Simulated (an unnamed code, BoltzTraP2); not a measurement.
# Carriers in LiC, part 3 of 3

How do electrons and holes move in LiC? Find the band edges, their curvature and the transport coefficients against doping.

unnamed code; DFT PBEsol, scalar-relativistic, plane waves, PAW.

So far, gap on the ground-state mesh (eV): step 2 (a first look on a coarse mesh) 3.48; step 3 (run at the given cell) 3.24; step 4 (band mesh and path) 3.24; step 7 (curvature at the band edges) 3.24.

## Step 9: The same bands in BoltzTraP2

A public code on the same bands checks the own sums.

This step: DFT PBEsol, scalar-relativistic, plane waves, PAW; rigid bands, constant relaxation time (BoltzTraP2 26.3.1).

Command:

```bash
btp2 -vv -n 2 interpolate -m 10 -e -0.2 -E 0.2 boltztrap.boltztrap
btp2 -vv -n 2 integrate interpolation.bt2 300:801:250
```

Numbers of over 12 decimals in the logs are rounded to 6 here.

Log:

```text
[... loader messages cut ...]
INFO    │ successfully loaded a VASP calculation
INFO    │ Fermi energy: 0.093533
INFO    │ Number of independent second-order linear response tensors: 3
INFO    │ Nvalence (before BANDANA) = 14.0
INFO    │ BANDANA output
INFO    │ 3 -0.115996 -0.047321 True
INFO    │ 4 -0.066059 0.00153278 True
INFO    │ 5 -0.035908 0.019950 True
INFO    │ 6 0.000878537 0.034018 True
INFO    │ 7 0.153047 0.295897 True
INFO    │ 8 0.198495 0.311802 True
INFO    │ 9 0.274033 0.403799 True
INFO    │ Nvalence (after BANDANA chops off low and high lying bands) = 8.0
INFO    │ there are 280 irreducible k points in the input
INFO    │ 2800 irreducible k points have been requested
INFO    │ 8 unique rotations
INFO    │ 22400 total k points in the sphere
INFO    │ 3038 irreducible k points have been generated
INFO    │ the interpolation took 0.3 s
INFO    │ about to save the results to <dir>
INFO    │ saving the results took 0.086 s
INFO    │ successfully loaded a BT2 calculation
INFO    │ Fermi energy: 0.093533
INFO    │ sucessfully loaded interpolation.bt2
INFO    │ rebuilding the bands took 0.41 s
INFO    │ computing the DOS took 0.193 s
INFO    │ smoothing the DOS took 0.000582 s
INFO    │ Temperatures: [300. 550. 800.]
INFO    │ Fermi level from DFT: 0.093533
INFO    │ Refined Fermi level: 0.093372
INFO    │ Intrinsic chemical potential for each T: [0.09337183 0.09337183 0.09337183]
INFO    │ Chemical potentials: [-9.24482324e-02 -9.19735962e-02 -9.14989600e-02 -9.10243239e-02
INFO    │  ...
INFO    │ computing the FD moments took 0.304 s
INFO    │ trace output file: interpolation.trace
INFO    │ conductivity/seebeck output file: interpolation.condtens
INFO    │ Hall coefficient output file: interpolation.halltens
INFO    │ JSON output file: interpolation.btj
```

Run time: 4.3 s. Hardware: 2 threads of Arm Neoverse V2, shared host; peak memory 0.35 GiB.

Resolved: 1.6 or more steps of the interpolation mesh to the thermal or Fermi wavevector, and some 400 points in the thermal shell; interpolated between the rows of .condtens and .halltens to the stated doping. Transport, by row:

| T (K) | doping (cm^-3, + holes) | mu - E_VBM (eV) | S x (uV/K) | S y (uV/K) | S z (uV/K) | sigma/tau x (1/(Ω m s)) | sigma/tau y (1/(Ω m s)) | sigma/tau z (1/(Ω m s)) | kappa_e/tau x (W/(m K s)) | kappa_e/tau y (W/(m K s)) | kappa_e/tau z (W/(m K s)) | R_H xyz, B along z (cm³/C) | resolved by the mesh |
| --- | --- | --- | --- | --- | --- | --- | --- | --- | --- | --- | --- | --- | --- |
| 300 | -1.00e21 | 3.517 | -73.9 | -55.7 | -57.1 | 3.19e19 | 3.89e19 | 3.58e19 | 2.35e14 | 2.77e14 | 2.57e14 | -0.00551 | no |
| 300 | -3.00e20 | 3.407 | -112.3 | -83.8 | -85 | 8.38e18 | 1.41e19 | 1.26e19 | 6.32e13 | 1.01e14 | 9.18e13 | -0.0187 | no |
| 300 | -1.00e20 | 3.335 | -154.9 | -122.7 | -119.7 | 2.37e18 | 5.22e18 | 4.79e18 | 2.10e13 | 3.84e13 | 3.52e13 | -0.0592 | no |
| 300 | -3.00e19 | 3.275 | -198.8 | -181.9 | -179.7 | 6.69e17 | 1.62e18 | 1.51e18 | 6.11e12 | 1.18e13 | 1.08e13 | -0.21 | no |
| 300 | -1.00e19 | 3.235 | -271.8 | -260.4 | -256.9 | 2.24e17 | 5.48e17 | 5.15e17 | 1.90e12 | 3.75e12 | 3.52e12 | -0.635 | no |
| 300 | -1.00e18 | 3.17 | -460.1 | -452.2 | -446.4 | 2.25e16 | 5.50e16 | 5.23e16 | 1.83e11 | 3.61e11 | 3.46e11 | -6.41 | no |
| 300 | 1.00e18 | 0.1428 | 708.2 | 726.6 | 686.6 | 4.88e15 | 3.00e16 | 5.66e15 | 2.95e10 | 2.14e11 | 2.91e10 | 6.28 | yes |
| 300 | 1.00e19 | 0.083 | 510.5 | 529 | 488.8 | 4.87e16 | 3.00e17 | 5.64e16 | 2.95e11 | 2.14e12 | 2.91e11 | 0.628 | yes |
| 300 | 3.00e19 | 0.054 | 417.2 | 435.8 | 395.3 | 1.46e17 | 8.99e17 | 1.68e17 | 8.80e11 | 6.40e12 | 8.69e11 | 0.209 | yes |
| 300 | 1.00e20 | 0.0209 | 317.9 | 336.7 | 295.5 | 4.79e17 | 2.98e18 | 5.48e17 | 2.88e12 | 2.11e13 | 2.85e12 | 0.0629 | yes |
| 300 | 3.00e20 | -0.0125 | 234.1 | 253.6 | 211.1 | 1.39e18 | 8.85e18 | 1.54e18 | 8.21e12 | 6.11e13 | 8.09e12 | 0.0209 | yes |
| 300 | 1.00e21 | -0.0566 | 154 | 175.1 | 132.1 | 4.29e18 | 2.88e19 | 4.34e18 | 2.34e13 | 1.83e14 | 2.27e13 | 0.00627 | yes |
| 550 | -1.00e21 | 3.501 | -125.5 | -95.8 | -99.6 | 3.19e19 | 3.71e19 | 3.44e19 | 4.21e14 | 4.62e14 | 4.33e14 | -0.00548 | yes |
| 550 | -3.00e20 | 3.383 | -188.6 | -146.5 | -148.3 | 8.71e18 | 1.31e19 | 1.20e19 | 1.26e14 | 1.68e14 | 1.58e14 | -0.0185 | yes |
| 550 | -1.00e20 | 3.301 | -255.4 | -206.8 | -206.2 | 2.66e18 | 4.76e18 | 4.35e18 | 4.31e13 | 6.27e13 | 5.89e13 | -0.0568 | no |
| 550 | -3.00e19 | 3.228 | -338.5 | -290.2 | -288.5 | 7.64e17 | 1.48e18 | 1.36e18 | 1.33e13 | 1.98e13 | 1.86e13 | -0.194 | yes |
| 550 | -1.00e19 | 3.171 | -424.7 | -377.4 | -375.2 | 2.51e17 | 5.00e17 | 4.62e17 | 4.49e12 | 6.69e12 | 6.29e12 | -0.588 | yes |
| 550 | -1.00e18 | 3.059 | -618.7 | -572.3 | -569.7 | 2.50e16 | 5.03e16 | 4.66e16 | 4.49e11 | 6.71e11 | 6.32e11 | -5.9 | yes |
| 550 | 1.00e18 | 0.3201 | 796.5 | 823.6 | 775.4 | 3.81e15 | 2.78e16 | 3.78e15 | 3.00e10 | 2.52e11 | 2.79e10 | 6.2 | yes |
| 550 | 1.00e19 | 0.2108 | 598.3 | 625.4 | 577.2 | 3.81e16 | 2.78e17 | 3.77e16 | 3.03e11 | 2.53e12 | 2.81e11 | 0.62 | yes |
| 550 | 3.00e19 | 0.1585 | 504 | 531 | 482.8 | 1.14e17 | 8.34e17 | 1.13e17 | 9.09e11 | 7.57e12 | 8.41e11 | 0.206 | yes |
| 550 | 1.00e20 | 0.1005 | 401.1 | 428 | 380.1 | 3.78e17 | 2.77e18 | 3.72e17 | 3.01e12 | 2.51e13 | 2.78e12 | 0.0619 | yes |
| 550 | 3.00e20 | 0.0458 | 308.6 | 335.4 | 288.1 | 1.12e18 | 8.28e18 | 1.08e18 | 8.88e12 | 7.40e13 | 8.17e12 | 0.0206 | yes |
| 550 | 1.00e21 | -0.0198 | 210.7 | 237.1 | 192 | 3.52e18 | 2.72e19 | 3.28e18 | 2.82e13 | 2.36e14 | 2.56e13 | 0.00611 | yes |
| 800 | -1.00e21 | 3.477 | -168.5 | -131.6 | -135.2 | 3.17e19 | 3.47e19 | 3.24e19 | 5.85e14 | 5.88e14 | 5.50e14 | -0.00544 | yes |
| 800 | -3.00e20 | 3.346 | -247 | -198.5 | -201.4 | 9.00e18 | 1.20e19 | 1.10e19 | 1.82e14 | 2.11e14 | 1.99e14 | -0.0183 | yes |
| 800 | -1.00e20 | 3.25 | -327.7 | -272.8 | -274.5 | 2.87e18 | 4.26e18 | 3.92e18 | 6.24e13 | 7.70e13 | 7.30e13 | -0.0553 | yes |
| 800 | -3.00e19 | 3.158 | -423.8 | -366.4 | -367.4 | 8.44e17 | 1.31e18 | 1.21e18 | 1.91e13 | 2.41e13 | 2.29e13 | -0.186 | yes |
| 800 | -1.00e19 | 3.079 | -515.7 | -457.7 | -458.5 | 2.79e17 | 4.42e17 | 4.07e17 | 6.43e12 | 8.15e12 | 7.75e12 | -0.559 | yes |
| 800 | -1.00e18 | 2.919 | -712.7 | -654.5 | -655.1 | 2.78e16 | 4.44e16 | 4.09e16 | 6.43e11 | 8.18e11 | 7.78e11 | -5.6 | yes |
| 800 | 1.00e18 | 0.5139 | 841.9 | 860.7 | 824.9 | 3.19e15 | 2.59e16 | 2.91e15 | 3.73e10 | 2.60e11 | 3.26e10 | 5.92 | yes |
| 800 | 1.00e19 | 0.3551 | 643.9 | 662.3 | 626.6 | 3.19e16 | 2.58e17 | 2.91e16 | 3.81e11 | 2.61e12 | 3.28e11 | 0.592 | yes |
| 800 | 3.00e19 | 0.2791 | 549.4 | 567.7 | 532.1 | 9.57e16 | 7.75e17 | 8.71e16 | 1.14e12 | 7.82e12 | 9.85e11 | 0.197 | yes |
| 800 | 1.00e20 | 0.1954 | 446 | 464.2 | 428.8 | 3.18e17 | 2.58e18 | 2.88e17 | 3.82e12 | 2.60e13 | 3.28e12 | 0.0591 | yes |
| 800 | 3.00e20 | 0.1176 | 352.3 | 370 | 335.4 | 9.43e17 | 7.71e18 | 8.50e17 | 1.14e13 | 7.76e13 | 9.80e12 | 0.0196 | yes |
| 800 | 1.00e21 | 0.0275 | 251.4 | 267.5 | 235.8 | 3.03e18 | 2.54e19 | 2.67e18 | 3.81e13 | 2.54e14 | 3.23e13 | 0.00579 | yes |

Where its mesh resolves the carriers it lies within 1 µV/K of the own sums, in the mean over directions.

## Step 10: What came out

```json
{
  "gap": "3.239 eV, indirect",
  "valence-band maximum": "W",
  "conduction-band minimum": "Γ",
  "electron masses (mₑ)": "0.459, 0.494, 1.31",
  "hole masses (mₑ)": "0.864, 3.73, 4.74",
  "hole valleys": "2",
  "Seebeck coefficient at 300 K, n-type 1e19 cm⁻³ (x, y, z)": "-274, -261, -261 µV/K",
  "Seebeck coefficient at 300 K, p-type 1e19 cm⁻³ (x, y, z)": "510, 530, 490 µV/K"
}
```

In words: LiC has an indirect gap of 3.24 eV at this level, from W to Γ, with conductivity masses of 0.60 mₑ (from the curvature) for electrons and 1.8 mₑ for holes. The conduction valley is anisotropic: its heaviest mass is 2.9 times its lightest. A second conduction valley lies only 0.115 eV higher and fills at high doping or temperature. At 1e20 cm⁻³ and 300 K the power factor over τ is larger for holes, by a factor of 2.2; equal relaxation times are assumed, which favours heavy bands. BoltzTraP2 and the finer own interpolation differ by 0 µV/K in the median over 6 shared points, 1 at most. Between 1e17 and 1e18 cm⁻³ the Seebeck coefficient of holes falls by 198 µV/K, the (k/e) ln 10 = 198 µV/K a decade of a non-degenerate gas. At 300 K and 1e18 cm⁻³ the holes give a Lorenz number of 2.24e-8 V²/K², against 1.86e-8 for one parabolic band: non-parabolic or further bands raise it, and so does an edge that the interpolation resolves poorly, so the value is rough. At 300 K and 1e18 cm⁻³ the electrons give a Lorenz number of 2.25e-8 V²/K², against 1.86e-8 for one parabolic band: non-parabolic or further bands raise it, and so does an edge that the interpolation resolves poorly, so the value is rough. Semilocal functionals usually give gaps that are too small, and light masses that are too light along with them. The cell is held at the given size, where this functional leaves a pressure of -1.9 GPa; gaps, masses and elastic constants belong to that cell. Principal masses come from a fit over all directions and scatter against single directions by up to about 15 % where the bands are not parabolic.

[Launcher and loader lines and one remark on files are left out of these logs.]

[Logs are printed without paths, hosts, clocks, repeated set-up lines and the standing remarks that a program may print on its own settings, such as how far it seeks lower states.]

[Hosts, paths, dates, database ids (printed as entryN), source tags and the programs' standing remarks are cut or masked in the printed files.]
